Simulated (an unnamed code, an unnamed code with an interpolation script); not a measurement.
## Na3Sb (P6_3/mmc): quasiparticle bands by Wannier interpolation

Wanted: quasiparticle gap and band widths of Na3Sb (P6_3/mmc) over the whole zone.

Calculated with the unnamed code; LDA, Wannier functions and G0W0, plane waves, PAW.

Most raw output is cut from this account.

## Step 1: Set-up

It takes space group P6_3/mmc (No. 194, hexagonal). Conventional cell: a = 5.355 Å, b = 5.355 Å, c = 9.496 Å, α = 90.00°, β = 90.00°, γ = 120.00°. Na has 3 Sb at 3.09 Å and 6 Na at 3.47 Å nearest. Nearest to Na lie 4 Sb at 3.16 to 3.47 Å and 7 Na at 3.17 to 3.47 Å. Nearest to Sb lie 11 Na at 3.09 to 3.47 Å. Farther neighbours are not listed.

The cell and positions come from the Crystallography Open Database and are kept as given unless a step says otherwise. Spin-orbit coupling is left out unless a step names it.

## Step 2: LDA bands

The cheap functional maps the bands first; the places of the edges decide which points the dearer methods must see.

This step: DFT, LDA, plane waves, PAW; PAW set soft_1.

Contents of input.yaml:

```yaml
crystal:
  lattice:
    - [5.355, 0.0, 0.0]
    - [-2.6775, 4.6375660373, 0.0]
    - [0.0, 0.0, 9.496]
  atoms:
    - { symbol: Na, position: [0.0, 0.0, 0.25] }
    - { symbol: Na, position: [0.0, 0.0, 0.75] }
    - { symbol: Na, position: [0.3333333333, 0.6666666667, 0.583] }
    - { symbol: Na, position: [0.6666666667, 0.3333333333, 0.083] }
    - { symbol: Na, position: [0.3333333333, 0.6666666667, 0.917] }
    - { symbol: Na, position: [0.6666666667, 0.3333333333, 0.417] }
    - { symbol: Sb, position: [0.3333333333, 0.6666666667, 0.25] }
    - { symbol: Sb, position: [0.6666666667, 0.3333333333, 0.75] }
kpoints:
  mp_grid: { grid: [6, 6, 2] }
  band_path:
    path:
      - [[0.0, 0.0, 0.0], [0.5, 0.0, 0.0], [0.33333333, 0.33333333, 0.0], [0.0, 0.0, 0.0], [0.0, 0.0, 0.5], [0.5, 0.0, 0.5], [0.33333333, 0.33333333, 0.5], [0.0, 0.0, 0.5]]
      - [[0.5, 0.0, 0.5], [0.5, 0.0, 0.0]]
      - [[0.33333333, 0.33333333, 0.5], [0.33333333, 0.33333333, 0.0]]
    npoints: 10
hamiltonian:
  xc: lda
  pseudopotentials: { kind: paw, paw: { folder: soft_1 }, xc_functional: pbe }
scf:
  occupations: { method: fermi_dirac, width: 0.02 }
  n_extra_bands: 125
output:
  eigenvalues: true
  forces: true
  stress: true
  fatbands: true
  write_density: true
  write_potential: true
  elf: true
  volumetric_format: npy
```

On the command line:

```
$ dft run input.yaml --threads 2 --pin off --max-ram 92160MiB --backend cuda --events-out ev --progress --plain --runs-dir out --devices 1 --max-vram 13GiB
```

Elapsed: 18 s, on 1 × NVIDIA H100 80GB HBM3 (shared by 6 runs) with 2 threads of AMD EPYC 7R13 (Zen 3), shared host; peak memory 1.2 GiB.

Numbers from this step:

| Quantity | Value |
| --- | --- |
| pressure | -1.554 GPa |
| filled bands | 42 |
| gap | 0.3175 eV |
| valence top at | Γ |
| conduction bottom at | Γ |
| least direct gap | 0.3175 eV |

The gap is direct, at Γ.

ELF in the ac plane at fractional y = 0.333, with atoms of Na and Sb within 0.2 Å of it. It is the smooth field of the valence electrons, not physical close to the nuclei.

Ten even steps from '_' (0.02) to '@' (0.70), each cell a mean:
```
..________..::..________..::::
::______..==**##############++
==..____::**@@@@@@@@%%@@@@@@%%
**--....==%%@@@@##++++**%%@@@@
##--..::++@@@@##==....::++%%@@
%%--....++@@@@**::____..==##@@
##--....++@@@@**--____..==##@@
##--..::++@@@@%%++----==**@@@@
**::__..--##@@@@%%######@@@@@@
--..____::++%%@@@@@@@@@@@@%%##
..______..::====--::::--==++--
..________....____..::______..
..::::::::..____==####**::____
--++++++==::__..##**==##==____
**##%%%%##==____**##**##--__::
%%@@@@@@%%##::__..++**--____++
%%@@@@@@@@%%++..__________--##
@@@@@@@@@@%%**==..______::++##
@@@@@@@@@@%%**--________..==##
%%@@@@@@@@##==____..::____..**
##%%%%%%%%**..__==##%%**..__--
++**####**--__..##**==##==__..
::--====--..____**##**##--____
............____..++**--______
```
Columns run along a (5.4 Å), rows up along c (9.5 Å). Atoms in or near the plane, at fractional coordinates: Na at (0.67, 0.08), Na at (0.67, 0.42), Sb at (0.67, 0.75).

Valence density in the ac plane at fractional y = 0.333, with atoms of Na and Sb within 0.2 Å of it. It is the smooth field of the valence electrons, not physical close to the nuclei.

Values in e/Å³, 24 rows by 15 columns, each cell a mean:
```
 0  0  0  0  0  0  0  0  0  0  0  0  0  0  0
 0  0  0  0  0  0  0  0  0  0  0  0  0  0  0
 0  0  0  0  0  0  0  0  0  0  0  0  0  0  0
 0  0  0  0  0  0  0  0  0  1  1  1  0  0  0
 0  0  0  0  0  0  0  0  1  4  6  3  1  0  0
 0  0  0  0  0  0  0  1  3 11 14  7  2  0  0
 0  0  0  0  0  0  0  1  2  8 10  5  1  0  0
 0  0  0  0  0  0  0  0  1  2  2  1  1  0  0
 0  0  0  0  0  0  0  0  0  0  0  0  0  0  0
 0  0  0  0  0  0  0  0  0  0  0  0  0  0  0
 0  0  0  0  0  0  0  0  0  0  0  0  0  0  0
 0  0  0  0  0  0  0  0  0  0  0  0  0  0  0
 0  0  0  0  0  0  0  0  0  3  5  2  0  0  0
 0  0  0  0  0  0  0  0  2 13 20  7  1  0  0
 0  0  0  0  0  0  0  0  1  8 13  4  0  0  0
 0  0  0  0  0  0  0  0  0  1  1  0  0  0  0
 0  0  0  0  0  0  0  0  0  0  0  0  0  0  0
 0  0  0  0  0  0  0  0  0  0  0  0  0  0  0
 0  0  0  0  0  0  0  0  0  0  0  0  0  0  0
 0  0  0  0  0  0  0  0  0  0  0  0  0  0  0
 0  0  0  0  0  0  0  0  0  3  5  2  0  0  0
 0  0  0  0  0  0  0  0  2 13 20  7  1  0  0
 0  0  0  0  0  0  0  0  1  8 13  4  0  0  0
 0  0  0  0  0  0  0  0  0  1  1  0  0  0  0
```
Columns run along a (5.4 Å), rows up along c (9.5 Å). Atoms in or near the plane, at fractional coordinates: Na at (0.67, 0.08), Na at (0.67, 0.42), Sb at (0.67, 0.75).

## Step 3: Wannier functions (Na:3s Sb:5p) on 12×12×4

Localised functions give a small Hamiltonian that interpolates between mesh points at no cost.

This step: maximally localised Wannier functions, LDA, plane waves, PAW; PAW set soft_1.

input.yaml, the sections that differ from step 2:

```yaml
kpoints:
  mp_grid: { grid: [6, 6, 2] }
scf:
  occupations: { method: fixed }
  n_extra_bands: 125
output:
  wannier:
    kmesh: [12, 12, 4]
    projections: [{ species: Na, l: s, shell: 3 }, { species: Sb, l: p, shell: 5 }]
    minimise: true
    write_hr: true
    seedname: w
    conv_tol: 1.0e-06
    max_iter: 20000
    stability_check: false
    disentanglement:
      window: [0.99, 11.1]
      frozen_window: [0.99, 4.84]
      conv_tol: 1.0e-08
# crystal, hamiltonian: as in step 2
```

The job ended after 42 s (1 × NVIDIA H100 80GB HBM3 (shared by 6 runs) with 2 threads; peak memory 3 GiB; 47 s of CPU time).

w.win, one line in 2:

```text
! dft wannier90 interface
! states of the run's bands (counted from 1): 1-62
num_wann  = 12
conv_tol = 1e-6
dis_win_min = 0.99
dis_froz_min = 0.99
dis_num_iter = 10000
guiding_centres = true
write_hr = true
begin unit_cell_cart
        5.355000000019821                      0.0                      0.0
                      0.0                      0.0                    9.496

Na                       0.0                      0.0                     0.25
Na        0.3333333333333333       0.6666666666666666                    0.583
Na        0.3333333333333333       0.6666666666666666                    0.917
Sb        0.3333333333333333       0.6666666666666666                     0.25
end atoms_frac
mp_grid = 12 12 4
```

Numbers from this step:

* gauge-invariant spread: 61.02 Å²
* diagonal spread: 0.3111 Å²
* off-diagonal spread: 4.671 Å²
* total spread: 66.00 Å²
* least projectability: 0.3724
* localisation steps: 43
* disentanglement steps: 712
* r.m.s. interpolation error: 9.28e-4 eV
* r.m.s. error near the gap: 9.03e-4 eV

Near the gap the model misses directly solved bands by 0.9 meV r.m.s. and by 8 meV at most in the window tested. This tests the starting bands, not the corrections carried with them.

Wannier functions, by row:

```
function  x (Å)  y (Å)  z (Å)  spread (Å²)  nearest atom  distance (Å)
       1      0      0  2.374        7.984           Na1             0
       2      0      0  7.122        7.984           Na2             0
       3      0  3.092   6.06        6.798           Na3         0.523
       4  2.677  1.546  1.312        6.798           Na4         0.523
       5      0  3.092  8.184        6.798           Na5         0.523
       6  2.677  1.546  3.436        6.798           Na6         0.523
       7      0  3.092  2.374        3.797           Sb7             0
       8      0  3.087  2.374        3.812           Sb7         0.005
       9      0  3.096  2.374        3.812           Sb7         0.005
      10  2.678  1.546  7.122        3.797           Sb8             0
      11  2.677  1.551  7.122        3.812           Sb8         0.005
      12  2.677  1.541  7.122        3.812           Sb8         0.005
```

Frozen up to 1.42 eV; above it the model need not follow the bands. The electronic bands at the labelled points (eV, zero at the valence-band top):

```
    point  band 39  band 40  band 41  band 42  band 43  band 44  band 45  band 46
        Γ    -0.16    -0.16     0.00     0.00     0.32     1.76     4.16     5.32
  halfway    -1.24    -0.47    -0.29    -0.15     1.72     2.52     3.51     3.69
        M    -1.27    -0.71    -0.69    -0.31     1.85     2.31     2.40     3.92
  halfway    -1.17    -1.14    -0.76    -0.73     2.71     2.96     3.17     3.87
        K    -1.63    -1.19    -0.91    -0.91     3.52     3.63     3.63     4.04
  halfway    -1.40    -0.65    -0.41    -0.32     2.21     3.08     3.40     3.64
        Γ    -0.16    -0.16     0.00     0.00     0.32     1.76     4.16     5.32
  halfway    -0.14    -0.14    -0.02    -0.02     0.99     1.76     3.89     4.55
        A    -0.08    -0.08    -0.08    -0.08     1.60     1.60     3.68     3.68
  halfway    -0.82    -0.82    -0.32    -0.32     2.09     2.09     3.17     3.17
        L    -0.70    -0.70    -0.52    -0.52     1.47     1.47     2.81     2.81
  halfway    -1.09    -1.09    -0.53    -0.53     2.03     2.03     3.33     3.33
        H    -1.56    -1.56    -0.49    -0.49     2.47     2.47     4.10     4.10
  halfway    -0.82    -0.82    -0.54    -0.54     2.30     2.30     3.40     3.40
        A    -0.08    -0.08    -0.08    -0.08     1.60     1.60     3.68     3.68
jump to L    -0.70    -0.70    -0.52    -0.52     1.47     1.47     2.81     2.81
  halfway    -1.07    -0.64    -0.59    -0.38     1.35     1.85     2.95     3.07
        M    -1.27    -0.71    -0.69    -0.31     1.85     2.31     2.40     3.92
jump to H    -1.56    -1.56    -0.49    -0.49     2.47     2.47     4.10     4.10
  halfway    -1.75    -1.32    -0.69    -0.69     2.95     2.95     3.66     4.35
        K    -1.63    -1.19    -0.91    -0.91     3.52     3.63     3.63     4.04
```

The same for Kohn-Sham, solved directly:

```
point  band 39  band 40  band 41  band 42  band 43  band 44  band 45  band 46
    Γ    -0.16    -0.16     0.00     0.00     0.32     1.76     3.66     3.76
    M    -1.27    -0.71    -0.69    -0.31     1.82     1.84     2.11     3.62
    K    -1.63    -1.19    -0.91    -0.91     1.44     3.47     3.63     3.63
    Γ    -0.16    -0.16     0.00     0.00     0.32     1.76     3.66     3.76
    A    -0.08    -0.08    -0.08    -0.08     1.60     1.60     3.53     3.53
    L    -0.70    -0.70    -0.52    -0.52     1.43     1.43     2.81     2.81
    H    -1.56    -1.56    -0.49    -0.49     2.30     2.30     2.41     2.41
    A    -0.08    -0.08    -0.08    -0.08     1.60     1.60     3.53     3.53
    L    -0.70    -0.70    -0.52    -0.52     1.43     1.43     2.81     2.81
    M    -1.27    -0.71    -0.69    -0.31     1.82     1.84     2.11     3.62
    H    -1.56    -1.56    -0.49    -0.49     2.30     2.30     2.41     2.41
    K    -1.63    -1.19    -0.91    -0.91     1.44     3.47     3.63     3.63
```

## Step 4: G0W0 at every point of the mesh: 6×6×2 mesh, 793 empty bands, screening to 130 eV, PAW set soft_1 files

Now the one-shot GW correction: screening in the RPA, then the self-energy of the levels asked for.

This step: G0W0 on LDA, plane waves, PAW; PAW set soft_1.

input.yaml, the sections that differ from step 3:

```yaml
scf:
  occupations: { method: fixed }
gw:
  n_empty_bands: 793
  ecut_chi: 130.0
  qp_bands: [v6, c2]
  screening: { model: contour_deformation }
# crystal, kpoints, hamiltonian: as in step 3
# output: removed
```

It took 2.2 min on 1 × NVIDIA H100 80GB HBM3 (shared by 6 runs) with 2 threads; peak memory 2.6 GiB.

This step gave:

```yaml
bands_summed: 835
rpa_eps_infinity_on_this_mesh_eigenvalues: 15.57, 41.23, 41.23
plane_waves_in_the_screening_matrix: 761
q_points_in_the_mesh: 72
g0w0_gap_on_the_mesh: 0.8594 eV
k_of_the_valence_top: 0, 0, 0
k_of_the_conduction_bottom: 0, 0, 0
starting_gap_on_the_mesh: 0.3175 eV
z_at_the_valence_top: 0.6670
z_at_the_conduction_bottom: 0.7026
least_direct_g0w0_gap_on_the_computed_points: 0.8594 eV
```

The gap on the mesh goes from 0.32 eV to 0.86 eV, a correction of +0.54 eV. The program marks an edge row as in doubt. Between the two edge states, bare exchange in place of the xc potential would open the gap by 4.22 eV, and correlation takes back 3.68 eV.

## Step 5: Interpolating the corrections

A script adds the corrections, carried to the Wannier functions and back, to the LDA levels, along the path and on a 13×13×9 mesh.

```
G0W0 gap over the zone     : 0.859 eV
valence top at             : Γ
conduction bottom at       : Γ
starting gap over the zone : 0.318 eV
least direct G0W0 gap      : 0.8594 eV
G0W0 gap on the mesh       : 0.8594 eV
valence width, start       : 2.280 eV
valence width, G0W0        : 2.224 eV
gap by a rigid shift       : 0.8599 eV
```

Levels solved directly plus the interpolated quasiparticle correction. Limits: finite bands, cutoff and mesh; no spin-orbit coupling. Quasiparticle bands along the path, in eV, zero at the valence-band top of each set:

```
    point  band 39  band 40  band 41  band 42  band 43
        Γ    -0.17    -0.17     0.00     0.00     0.86
  halfway    -1.20    -0.49    -0.30    -0.16     2.12
        M    -1.27    -0.71    -0.71    -0.32     2.32
  halfway    -1.17    -1.14    -0.75    -0.73     2.14
        K    -1.59    -1.18    -0.91    -0.91     1.92
  halfway    -1.38    -0.66    -0.41    -0.33     2.45
        Γ    -0.17    -0.17     0.00     0.00     0.86
  halfway    -0.15    -0.15    -0.03    -0.03     1.47
        A    -0.09    -0.09    -0.09    -0.09     2.11
  halfway    -0.82    -0.82    -0.34    -0.34     2.50
        L    -0.70    -0.70    -0.54    -0.54     1.94
  halfway    -1.08    -1.08    -0.54    -0.54     2.30
        H    -1.54    -1.54    -0.50    -0.50     2.79
  halfway    -0.83    -0.83    -0.55    -0.55     2.68
        A    -0.09    -0.09    -0.09    -0.09     2.11
jump to L    -0.70    -0.70    -0.54    -0.54     1.94
  halfway    -1.09    -0.66    -0.57    -0.39     1.84
        M    -1.27    -0.71    -0.71    -0.32     2.32
jump to H    -1.54    -1.54    -0.50    -0.50     2.79
  halfway    -1.71    -1.30    -0.69    -0.69     2.21
        K    -1.59    -1.18    -0.91    -0.91     1.92
```

The same for LDA:

```
point  band 39  band 40  band 41  band 42  band 43
    Γ    -0.16    -0.16     0.00     0.00     0.32
    M    -1.27    -0.71    -0.69    -0.31     1.82
    K    -1.63    -1.19    -0.91    -0.91     1.44
    Γ    -0.16    -0.16     0.00     0.00     0.32
    A    -0.08    -0.08    -0.08    -0.08     1.60
    L    -0.70    -0.70    -0.52    -0.52     1.43
    H    -1.56    -1.56    -0.49    -0.49     2.30
    A    -0.08    -0.08    -0.08    -0.08     1.60
    L    -0.70    -0.70    -0.52    -0.52     1.43
    M    -1.27    -0.71    -0.69    -0.31     1.82
    H    -1.56    -1.56    -0.49    -0.49     2.30
    K    -1.63    -1.19    -0.91    -0.91     1.44
```

Minima of the lowest conduction band, from levels solved directly at the displaced points, plus the interpolated correction; masses are left empty at degenerate points, on flat bands and where the interpolated correction rules the curvature; G0W0 masses are rough. Conduction valleys, by row:

```
point  k (reciprocal lattice)  valleys in the zone  G0W0 level above the valence top (eV)  LDA level above the valence top (eV)  G0W0 principal masses (m_e)  LDA principal masses (m_e)
    Γ       0.000 0.000 0.000                    1                                  0.859                                 0.318            0.102 0.102 0.103           0.052 0.052 0.069
    -      -0.500 0.000 0.334                    6                                  1.783                                  1.29            0.240 0.286 0.643           0.248 0.275 0.651
```

(Part 1 of 2 ends here.)

[Paths, hosts, dates, memory and timing lines, banners, echoed tables and standing remarks are left out of the program output.]

[Logs are printed without paths, hosts, clocks, repeated set-up lines and the standing remarks that a program may print on its own settings, such as how far it seeks lower states.]

[Runs of the session that timed out or met a known fault of the program may be left out.]

[Hosts, paths, dates, database ids (printed as entryN), source tags and the programs' standing remarks are cut or masked in the printed files.]
